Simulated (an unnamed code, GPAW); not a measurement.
**Optical response of a layer of SnO2 (model structure)**

Aim: how much light one layer of SnO2 (model structure) absorbs, and at which energies. The cell was made here by substitution or stacking, whether or not such a phase is known. The cell is first relaxed with the unnamed code.

Program: GPAW 26.7.0. Level of theory: DFT, PBE, plane-wave PAW (GPAW data sets), scalar-relativistic, RPA, optical limit. Results are calculated unless marked as measured.

### Step 1. The structure

The cell holds 3 atoms: 1 Sn and 2 O. Cell: a = 2.936 Å, b = 2.936 Å, c = 28.469 Å, α = 90.0°, β = 90.0°, γ = 120.0°. All S replaced by O in a single layer of SnS2. Vacuum lies along c. The height across the vacuum is the one that the program set for its solve, not the one typed.

As a file:

```cif
data_structure
_symmetry_space_group_name_H-M 'P 1'
_symmetry_Int_Tables_number 1
_cell_length_a 2.9365
_cell_length_b 2.9365
_cell_length_c 28.4686
_cell_angle_alpha 90.000
_cell_angle_beta 90.000
_cell_angle_gamma 120.000
_cell_volume 212.59
loop_
_atom_site_label
_atom_site_type_symbol
_atom_site_fract_x
_atom_site_fract_y
_atom_site_fract_z
_atom_site_occupancy
Sn1 Sn 0.00000 0.00000 0.33233 1
O2 O 0.66667 0.33333 0.37333 1
O3 O 0.33333 0.66667 0.29133 1
```

### Step 2. Relaxation

The structure was built or cut out here, so it is relaxed before any spectrum is computed.

This step: DFT, PBE, plane-wave PAW, default files, scalar-relativistic, relaxation (unnamed code).

The input, input.yaml:

```yaml
crystal:
  lattice:
    - [2.9364644975, 0.0, 0.0]
    - [-1.4682322488, 2.5430528522, 0.0]
    - [0.0, 0.0, 18.92206428]
  atoms:
    - { symbol: Sn, position: [0.0, 0.0, 0.5] }
    - { symbol: O, position: [0.6666666667, 0.3333333333, 0.56168202] }
    - { symbol: O, position: [0.3333333333, 0.6666666667, 0.43831798] }
  periodic: [true, true, false]
kpoints:
  mp_grid: { grid: [9, 9, 1] }
scf:
  occupations: { method: fermi_dirac, width: 0.05 }
hamiltonian:
  xc: pbe
output:
  forces: true
  stress: true
relax:
  f_tol: 0.02
  max_steps: 50
  cell: {}
```

Launch:

```
$ dft run input.yaml --threads 1 --pin off --max-ram 4096MiB --backend cpu --events-out ev --progress --plain --runs-dir out
```

Numbers of over 12 decimals in the logs are rounded to 6 here.

The program printed:

```text
Warning: crystal.periodic: the lattice vector that does not repeat stood 0.000° off the slab's normal, 18.922 Å along it as the deck builds it. The run solves the slab on a vector along the normal, 28.469 Å long, with every atom where it was (on the deck's vector they left 16.59 Å outside them, and the widest stretch free of ions among them is 1.17 Å). A fractional position that the run reports is one of the run's ce [...]
crystal.periodic: the lattice vector that does not repeat stood 0.000° off the slab's normal, 18.922 Å along it as the deck builds it. The run solves the slab on a vector along the normal, 28.469 Å long, with every atom where it was (on the deck's vector they left 16.59 Å outside them, and the widest stretch free of ions among them is 1.17 Å). A fractional position that the run reports is one of the run's cell, which [...]
Engine: dft, aarch64-unknown-linux-gnu
Pseudopotentials: kind: paw
Pseudopotential: Sn, paw, valence charge 14, recommended cutoff 420 eV (normal), Sn.paw
Pseudopotential: O, paw, valence charge 6, recommended cutoff 420 eV (normal), O.paw
Functional definition: PBE
  parameter kappa = 0.804
  parameter beta = 0.066725
  exchange = pbe_x(kappa = kappa, mu = beta*pi^2/3)
  correlation = pbe_c(beta = beta)
Crystal: 3 atoms, lattice volume = 212.592 Å³
Basis set: ecut = 420 eV, 4115 PW (Γ), exchange–correlation on 40×40×384 points (8 copies of the dense FFT grid, shifted against one another)
Bands: 17, of which v1, the nominal top of the filled ones, is band 13 counted from 1 (12 counted from 0)
Symmetry: 12 space group operations
Space group: P-3m1 (ITA 164), of the structure as read, at distance tolerance 6.0e-5 Å
k-points: 12 of 81
Non-local potential: Sn, projectors of the file, l = 0: 2, l = 1: 2, l = 2: 2, l = 3: 2
Non-local potential: O, projectors of the file, l = 0: 2, l = 1: 2, l = 2: 1
PAW form: soft (Blöchl's): semilocal exchange-correlation on the pseudo side does not see the compensation charge
PAW one-centre angular grid: Sn, 590 points (default); XC on 64 Gauss nodes
PAW one-centre angular grid: O, 110 points (default); XC on 64 Gauss nodes
Initial density: superposition of atomic densities (neutral atoms: chi_scale 0, normalization atom), corrected by the library's trained network
Initial wavefunctions: pseudopotential atomic-orbital guess
Functional: x = pbe(κ = 0.804, μ = 0.219515), c = pbe(β = 0.066725)
SCF iter   1: F=—  HF=-7157.611436 eV  |F-HF|=—  |Δ(HF+E_count)|=         —  Δρ=2.21e-3  dr2=7.20e-3  ethr=1.77e-3  ⟨swp⟩=15.0  Hψ=2107  notcnv=0
preconditioner: auto → none  [insulator: Δε(μ)=3.708 eV  Ē_g=20.153 eV  σ=0.050 eV  W_gap=1.00  n_scr=16 (ndim 8)  ℏωp=13.0 eV  f_vac=0.814  D(μ)=0.00/eV (n_scr^D=0)  ε∞_Penn≈1.4]
SCF iter   2: F=—  HF=-7157.610211 eV  |F-HF|=—  |Δ(HF+E_count)|=   1.22e-3  Δρ=1.25e-3  dr2=1.97e-3  ethr=2.77e-5  ⟨swp⟩=4.2  Hψ=729  notcnv=0
SCF iter   3: F=—  HF=-7157.609849 eV  |F-HF|=—  |Δ(HF+E_count)|=   3.62e-4  Δρ=4.92e-4  dr2=2.52e-4  ethr=7.59e-6  ⟨swp⟩=3.5  Hψ=393  notcnv=0
SCF iter   4: F=—  HF=-7157.610042 eV  |F-HF|=—  |Δ(HF+E_count)|=   1.93e-4  Δρ=1.25e-4  dr2=2.14e-5  ethr=9.71e-7  ⟨swp⟩=3.4  Hψ=501  notcnv=0
SCF iter   5: F=—  HF=-7157.610131 eV  |F-HF|=—  |Δ(HF+E_count)|=   8.90e-5  Δρ=4.53e-5  dr2=2.83e-6  ethr=8.22e-8  ⟨swp⟩=3.5  Hψ=536  notcnv=0
SCF iter   6: F=—  HF=-7157.610143 eV  |F-HF|=—  |Δ(HF+E_count)|=   1.25e-5  Δρ=1.00e-5  dr2=1.71e-7  ethr=1.09e-8  ⟨swp⟩=3.1  Hψ=521  notcnv=0
SCF iter   7: F=-7157.610143 eV  HF=-7157.610143 eV  |F-HF|=1.37e-8  |Δ(HF+E_count)|=   4.99e-8  Δρ=3.52e-6  dr2=2.93e-8  ethr=3.85e-10  ⟨swp⟩=7.8  Hψ=1068  notcnv=0
SCF 1 converged in 7 iterations: F = -7157.610143 eV  dr2 = 2.93e-8
  greatest PAW one-centre occupation: 0.997 electrons in one spin orbital (limit 2), on the Sn atom at site 0 (counted from 0), in its partial waves of l = 2
relax step   1: F+E_penalty+E_count = -7157.61014347 eV  Δ(F+E_penalty+E_count) = +0.000e0 eV  max|allowed force component| = 2.821e-1 eV/Å  Δτ_max = 0.0000 Å  P = +20.594 N/m  Ω = 212.592 Å³  fix = [c, alpha, beta]  reactions: c +0.000 N/m  (7 SCF iters, dr2 threshold 1.00e-7 eV, accepted)
Crystal: 3 atoms, lattice volume = 233.875 Å³
Basis set: ecut = 420 eV, 4523 PW (Γ), exchange–correlation on 40×40×384 points (8 copies of the dense FFT grid, shifted against one another)
Initial density: handed on by an earlier stage of this run
Initial wavefunctions: those handed on with the density
iter 1 solved again at ethr=3.37e-4 eV; its pass at ethr=3.10e-3 eV (dr2=8.77e-2 eV) is discarded
SCF iter   1: F=—  HF=-7158.305627 eV  |F-HF|=—  |Δ(HF+E_count)|=         —  Δρ=5.76e-3  dr2=8.82e-2  ethr=3.37e-4  ⟨swp⟩=2.4  Hψ=2077  notcnv=0
preconditioner: auto → none  [insulator: Δε(μ)=3.307 eV  Ē_g=19.802 eV  σ=0.050 eV  W_gap=1.00  n_scr=16 (ndim 8)  ℏωp=12.4 eV  f_vac=0.820  D(μ)=0.00/eV (n_scr^D=0)  ε∞_Penn≈1.4]
SCF iter   2: F=—  HF=-7158.279033 eV  |F-HF|=—  |Δ(HF+E_count)|=   2.66e-2  Δρ=2.88e-3  dr2=9.43e-3  ethr=3.37e-4  ⟨swp⟩=3.2  Hψ=397  notcnv=0
SCF iter   3: F=—  HF=-7158.277872 eV  |F-HF|=—  |Δ(HF+E_count)|=   1.16e-3  Δρ=1.10e-3  dr2=2.03e-3  ethr=3.63e-5  ⟨swp⟩=2.9  Hψ=472  notcnv=0
SCF iter   4: F=—  HF=-7158.277564 eV  |F-HF|=—  |Δ(HF+E_count)|=   3.08e-4  Δρ=4.70e-4  dr2=1.58e-4  ethr=7.80e-6  ⟨swp⟩=3.3  Hψ=446  notcnv=0
SCF iter   5: F=—  HF=-7158.277657 eV  |F-HF|=—  |Δ(HF+E_count)|=   9.27e-5  Δρ=9.03e-5  dr2=1.31e-5  ethr=6.06e-7  ⟨swp⟩=3.4  Hψ=470  notcnv=0
SCF iter   6: F=—  HF=-7158.277654 eV  |F-HF|=—  |Δ(HF+E_count)|=   2.22e-6  Δρ=2.71e-5  dr2=8.67e-7  ethr=5.03e-8  ⟨swp⟩=3.2  Hψ=464  notcnv=0
SCF iter   7: F=-7158.277655 eV  HF=-7158.277655 eV  |F-HF|=6.02e-8  |Δ(HF+E_count)|=   3.71e-7  Δρ=7.31e-6  dr2=8.27e-8  ethr=1.15e-9  ⟨swp⟩=8.0  Hψ=1096  notcnv=0
SCF 2 converged in 7 iterations: F = -7158.277655 eV  dr2 = 8.27e-8
  greatest PAW one-centre occupation: 0.996 electrons in one spin orbital (limit 2), on the Sn atom at site 0 (counted from 0), in its partial waves of l = 2
relax step   2: F+E_penalty+E_count = -7158.27765465 eV  Δ(F+E_penalty+E_count) = -6.675e-1 eV  max|allowed force component| = 2.747e-2 eV/Å  Δτ_max = 0.0855 Å  P = +8.345 N/m  Ω = 233.875 Å³  energy of the carried Pulay correction = -1.809e-2 eV  fix = [c, alpha, beta]  reactions: c +0.000 N/m  (7 SCF iters, dr2 threshold 3.00e-7 eV, accepted)
Crystal: 3 atoms, lattice volume = 249.314 Å³
Basis set: ecut = 420 eV, 4907 PW (Γ), exchange–correlation on 40×40×384 points (8 copies of the dense FFT grid, shifted against one another)
iter 1 solved again at ethr=1.75e-4 eV; its pass at ethr=3.10e-3 eV (dr2=4.56e-2 eV) is discarded
SCF iter   1: F=—  HF=-7158.437198 eV  |F-HF|=—  |Δ(HF+E_count)|=         —  Δρ=4.13e-3  dr2=4.56e-2  ethr=1.75e-4  ⟨swp⟩=2.7  Hψ=2067  notcnv=0
preconditioner: auto → none  [insulator: Δε(μ)=2.823 eV  Ē_g=19.407 eV  σ=0.050 eV  W_gap=1.00  n_scr=16 (ndim 8)  ℏωp=12.0 eV  f_vac=0.822  D(μ)=0.00/eV (n_scr^D=0)  ε∞_Penn≈1.4]
SCF iter   2: F=—  HF=-7158.424982 eV  |F-HF|=—  |Δ(HF+E_count)|=   1.22e-2  Δρ=2.20e-3  dr2=6.05e-3  ethr=1.75e-4  ⟨swp⟩=2.2  Hψ=344  notcnv=0
SCF iter   3: F=—  HF=-7158.424089 eV  |F-HF|=—  |Δ(HF+E_count)|=   8.93e-4  Δρ=7.96e-4  dr2=9.30e-4  ethr=2.33e-5  ⟨swp⟩=2.8  Hψ=425  notcnv=0
SCF iter   4: F=—  HF=-7158.424029 eV  |F-HF|=—  |Δ(HF+E_count)|=   6.02e-5  Δρ=3.75e-4  dr2=1.70e-4  ethr=3.58e-6  ⟨swp⟩=3.3  Hψ=407  notcnv=0
SCF iter   5: F=—  HF=-7158.424129 eV  |F-HF|=—  |Δ(HF+E_count)|=   9.95e-5  Δρ=9.52e-5  dr2=1.47e-5  ethr=6.54e-7  ⟨swp⟩=3.3  Hψ=391  notcnv=0
SCF iter   6: F=—  HF=-7158.424129 eV  |F-HF|=—  |Δ(HF+E_count)|=   6.33e-7  Δρ=1.92e-5  dr2=5.64e-7  ethr=5.64e-8  ⟨swp⟩=3.1  Hψ=430  notcnv=0
SCF iter   7: F=-7158.424129 eV  HF=-7158.424129 eV  |F-HF|=1.08e-8  |Δ(HF+E_count)|=   1.08e-7  Δρ=3.48e-6  dr2=1.51e-8  ethr=1.15e-9  ⟨swp⟩=7.6  Hψ=1071  notcnv=0
SCF 3 converged in 7 iterations: F = -7158.424129 eV  dr2 = 1.51e-8
relax step   3: F+E_penalty+E_count = -7158.42412935 eV  Δ(F+E_penalty+E_count) = -1.465e-1 eV  max|allowed force component| = 6.448e-2 eV/Å  Δτ_max = 0.0536 Å  P = +1.390 N/m  Ω = 249.314 Å³  energy of the carried Pulay correction = -3.017e-2 eV  fix = [c, alpha, beta]  reactions: c +0.000 N/m  (7 SCF iters, dr2 threshold 3.00e-7 eV, accepted)
[...]
relax step   4: F+E_penalty+E_count = -7158.42621304 eV  Δ(F+E_penalty+E_count) = -2.084e-3 eV  max|allowed force component| = 2.617e-2 eV/Å  Δτ_max = 0.0053 Å  P = +0.161 N/m  Ω = 252.043 Å³  energy of the carried Pulay correction = -3.223e-2 eV  fix = [c, alpha, beta]  reactions: c +0.000 N/m  (6 SCF iters, dr2 threshold 3.00e-7 eV, accepted)
[...]
relax step   5: F+E_penalty+E_count = -7158.42610878 eV  Δ(F+E_penalty+E_count) = +1.043e-4 eV  max|allowed force component| = 4.970e-3 eV/Å  Δτ_max = 0.0008 Å  P = +0.010 N/m  Ω = 252.276 Å³  energy of the carried Pulay correction = -3.240e-2 eV  fix = [c, alpha, beta]  reactions: c +0.000 N/m  (4 SCF iters, dr2 threshold 4.28e-8 eV, accepted)
[...]
relax step   6: F+E_penalty+E_count = -7158.51390672 eV  Δ(F+E_penalty+E_count) = -8.780e-2 eV  max|allowed force component| = 1.468e-2 eV/Å  Δτ_max = 0.0000 Å  P = +1.549 N/m  Ω = 252.276 Å³  fix = [c, alpha, beta]  reactions: c +0.000 N/m  stress off target by 1.55e0 N/m on what of the cell is left free  SCF on the basis re-selected at this cell (its energy is not comparable with the rows above)  (8 SCF iters)
[...]
relax step   7: F+E_penalty+E_count = -7158.51795376 eV  Δ(F+E_penalty+E_count) = -4.047e-3 eV  max|allowed force component| = 2.548e-4 eV/Å  Δτ_max = 0.0095 Å  P = +0.262 N/m  Ω = 255.964 Å³  energy of the carried Pulay correction = -3.079e-3 eV  fix = [c, alpha, beta]  reactions: c +0.000 N/m  (5 SCF iters, dr2 threshold 3.00e-7 eV, accepted)
[...]
relax step   8: F+E_penalty+E_count = -7158.51749068 eV  Δ(F+E_penalty+E_count) = +4.631e-4 eV  max|allowed force component| = 1.795e-4 eV/Å  Δτ_max = 0.0022 Å  P = +0.008 N/m  Ω = 256.745 Å³  energy of the carried Pulay correction = -3.773e-3 eV  fix = [c, alpha, beta]  reactions: c +0.000 N/m  (5 SCF iters, dr2 threshold 1.13e-7 eV, accepted)
iter 1 solved again at ethr=1.17e-7 eV; its pass at ethr=3.10e-3 eV (dr2=3.03e-5 eV) is discarded
SCF iter   1: F=—  HF=-7158.520721 eV  |F-HF|=—  |Δ(HF+E_count)|=         —  Δρ=7.78e-5  dr2=1.72e-6  ethr=1.17e-7  ⟨swp⟩=6.3  Hψ=2815  notcnv=0
preconditioner: auto → none  [insulator: Δε(μ)=2.623 eV  Ē_g=19.161 eV  σ=0.050 eV  W_gap=1.00  n_scr=16 (ndim 8)  ℏωp=11.8 eV  f_vac=0.821  D(μ)=0.00/eV (n_scr^D=0)  ε∞_Penn≈1.4]
SCF iter   2: F=—  HF=-7158.521090 eV  |F-HF|=—  |Δ(HF+E_count)|=   3.69e-4  Δρ=3.71e-5  dr2=6.10e-7  ethr=6.61e-9  ⟨swp⟩=3.4  Hψ=437  notcnv=0
SCF iter   3: F=—  HF=-7158.521250 eV  |F-HF|=—  |Δ(HF+E_count)|=   1.60e-4  Δρ=1.74e-5  dr2=1.59e-7  ethr=2.35e-9  ⟨swp⟩=3.3  Hψ=397  notcnv=0
SCF iter   4: F=—  HF=-7158.521313 eV  |F-HF|=—  |Δ(HF+E_count)|=   6.33e-5  Δρ=1.54e-6  dr2=1.33e-9  ethr=6.12e-10  ⟨swp⟩=3.6  Hψ=495  notcnv=0
SCF iter   5: F=—  HF=-7158.521315 eV  |F-HF|=—  |Δ(HF+E_count)|=   1.50e-6  Δρ=3.28e-7  dr2=1.01e-10  ethr=5.12e-12  ⟨swp⟩=3.5  Hψ=480  notcnv=0
SCF iter   6: F=-7158.521315 eV  HF=-7158.521315 eV  |F-HF|=3.22e-10  |Δ(HF+E_count)|=   5.90e-8  Δρ=5.86e-8  dr2=7.88e-12  ethr=1.00e-12  ⟨swp⟩=10.9  Hψ=1482  notcnv=0
SCF 9 converged in 6 iterations: F = -7158.521315 eV  dr2 = 7.88e-12
relax step   9: F+E_penalty+E_count = -7158.52131500 eV  Δ(F+E_penalty+E_count) = -3.824e-3 eV  max|allowed force component| = 3.688e-5 eV/Å  Δτ_max = 0.0000 Å  P = +0.027 N/m  Ω = 256.745 Å³  fix = [c, alpha, beta]  reactions: c +0.000 N/m  stress off target by 2.70e-2 N/m on what of the cell is left free  SCF on the basis re-selected at this cell (its energy is not comparable with the rows above)  (6 SCF iters)
basis re-selected at this cell: Δ(F+E_penalty+E_count) = -3.824e-3 eV, ΔP = +0.019 N/m vs the last step (what re-selecting the basis moved, of the pressure what is left beyond the Pulay correction that the steps carried, after the strain that the cell walked since its last selection, with what the two solves' SCF thresholds leave and, on support functions, any second-order correction that the steps lacked; it is no m [...]
SCF converged after 6 iterations
Free energy (F): -7158.521315 eV
Harris-Foulkes:  -7158.521315 eV  (|F-HF|=3.22e-10)
Internal energy: -7158.521315 eV  (E = F + TS)
E sigma→0 (E₀):  -7158.521315 eV
Fermi energy:    -6.936251 eV
--- Per-component energies (eV) ---
  E_band       = -503.932537
  E_kinetic    = 537.638586
  E_local      = -43117.174874  (includes V_loc(G=0)·N_el)
  E_nonlocal   = 66.360626
  E_hartree    = 21366.238383
  E_xc         = -526.978812
  E_vxc        = -281.121826  (∫ρ·V_xc dr)
  E_paw        = -4462.363919  (= ΣΔE_a)
  E_vpaw       = -442.116836  (= ΣTr[D̂ρ^β])
  E_aug_tail   = 0.004818  (compensation charges beyond the density's cutoff)
  E_ewald      = 18977.753878
  E_smearing   = -0.000000  (= −TS)
  E_closure    = -0.000000  (closes the sum)
  Σ components = -7158.521315   (vs F -7158.521315, Δ=0.00e0)
--- Forces (eV/Å), atoms counted from 1 ---
  atom   1  Sn     0.00000000     0.00000000     0.00000000
  atom   2  O      0.00000000     0.00000000     0.00003688
  atom   3  O     -0.00000000    -0.00000000    -0.00003688
  max |Σ_I F_I| component: 9.25e-18 eV/Å
--- 2D stress c σ (N/m, compression-positive) ---
        0.026966      -0.000000      -0.000000
       -0.000000       0.026966      -0.000000
       -0.000000      -0.000000       0.000000
  P = ½ c Tr σ = 0.0270 N/m
--- Relaxed structure (7 steps of the walk, 7 accepted, 2 SCFs on fresh bases) ---
  F+E_penalty+E_count = -7158.52131500 eV   max|allowed force component| = 3.688e-5 eV/Å   (the final SCF, on the basis selected at the relaxed cell)
  cell:  # Å, volume = 256.7454 Å³
    - [3.227029, 3.172391021942457e-11, 0]
    - [-1.613515, 2.794689, 0]
    - [0, 0, 28.468605]
  atoms:
    - { symbol: Sn, position: [0, 0, 0.332332] }
    - { symbol: O, position: [0.666667, 0.333333, 0.367876] }
    - { symbol: O, position: [0.333333, 0.666667, 0.296788] }
```

The job ended after 23 s (1 thread of Arm Neoverse V2, shared host; peak memory 0.43 GiB).

With the open boundary the program solves in a cell lengthened to 28.5 Å along the normal; volumes below are of that cell.

Step by step:

```csv
step,energy less that of the first step (eV),largest force component (eV/Å),volume (Å³)
1,0.0000,0.2821,212.59
2,-0.6675,0.0275,233.88
3,-0.8140,0.0645,249.31
4,-0.8161,0.0262,252.04
5,-0.8160,0.0050,252.28
6*,-0.9038,0.0147,252.28
7,-0.9078,0.0003,255.96
8,-0.9073,0.0002,256.75
9*,-0.9112,0.0000,256.75
```

Relaxation steps marked * repeat the geometry before them on a plane-wave basis chosen anew for their cell, so energy and pressure can jump there.

The run keeps the 12 symmetry operations that it works with, so distortions that break them were not tested.

```csv
cell as run,before,after,change
a (Å),2.936,3.227,+9.9 %
b (Å),2.936,3.227,+9.9 %
```

The atoms that moved most (Å, along periodic axes as changes of fractional coordinates times the final cell, across vacuum about the mean position):

```csv
atom,dx,dy,dz,length
O3,0.000,0.000,0.155,0.155
O2,0.000,0.000,-0.155,0.155
```

The relaxed structure:

```cif
data_structure
_symmetry_space_group_name_H-M 'P 1'
_symmetry_Int_Tables_number 1
_cell_length_a 3.2270
_cell_length_b 3.2270
_cell_length_c 28.4686
_cell_angle_alpha 90.000
_cell_angle_beta 90.000
_cell_angle_gamma 120.000
_cell_volume 256.75
loop_
_atom_site_label
_atom_site_type_symbol
_atom_site_fract_x
_atom_site_fract_y
_atom_site_fract_z
_atom_site_occupancy
Sn1 Sn 0.00000 0.00000 0.33233 1
O2 O 0.66667 0.33333 0.36788 1
O3 O 0.33333 0.66667 0.29679 1
```

The relaxation ends with a largest force component of 3.7e-5 eV/Å.

[end of part 1 of 2]

[Machine, clock and banner lines and Python warnings are left out of the logs.]

[Logs are printed without paths, hosts, clocks, repeated set-up lines and the standing remarks that a program may print on its own settings, such as how far it seeks lower states.]

[Hosts, paths, dates, database ids (printed as entryN), source tags and the programs' standing remarks are cut or masked in the printed files.]
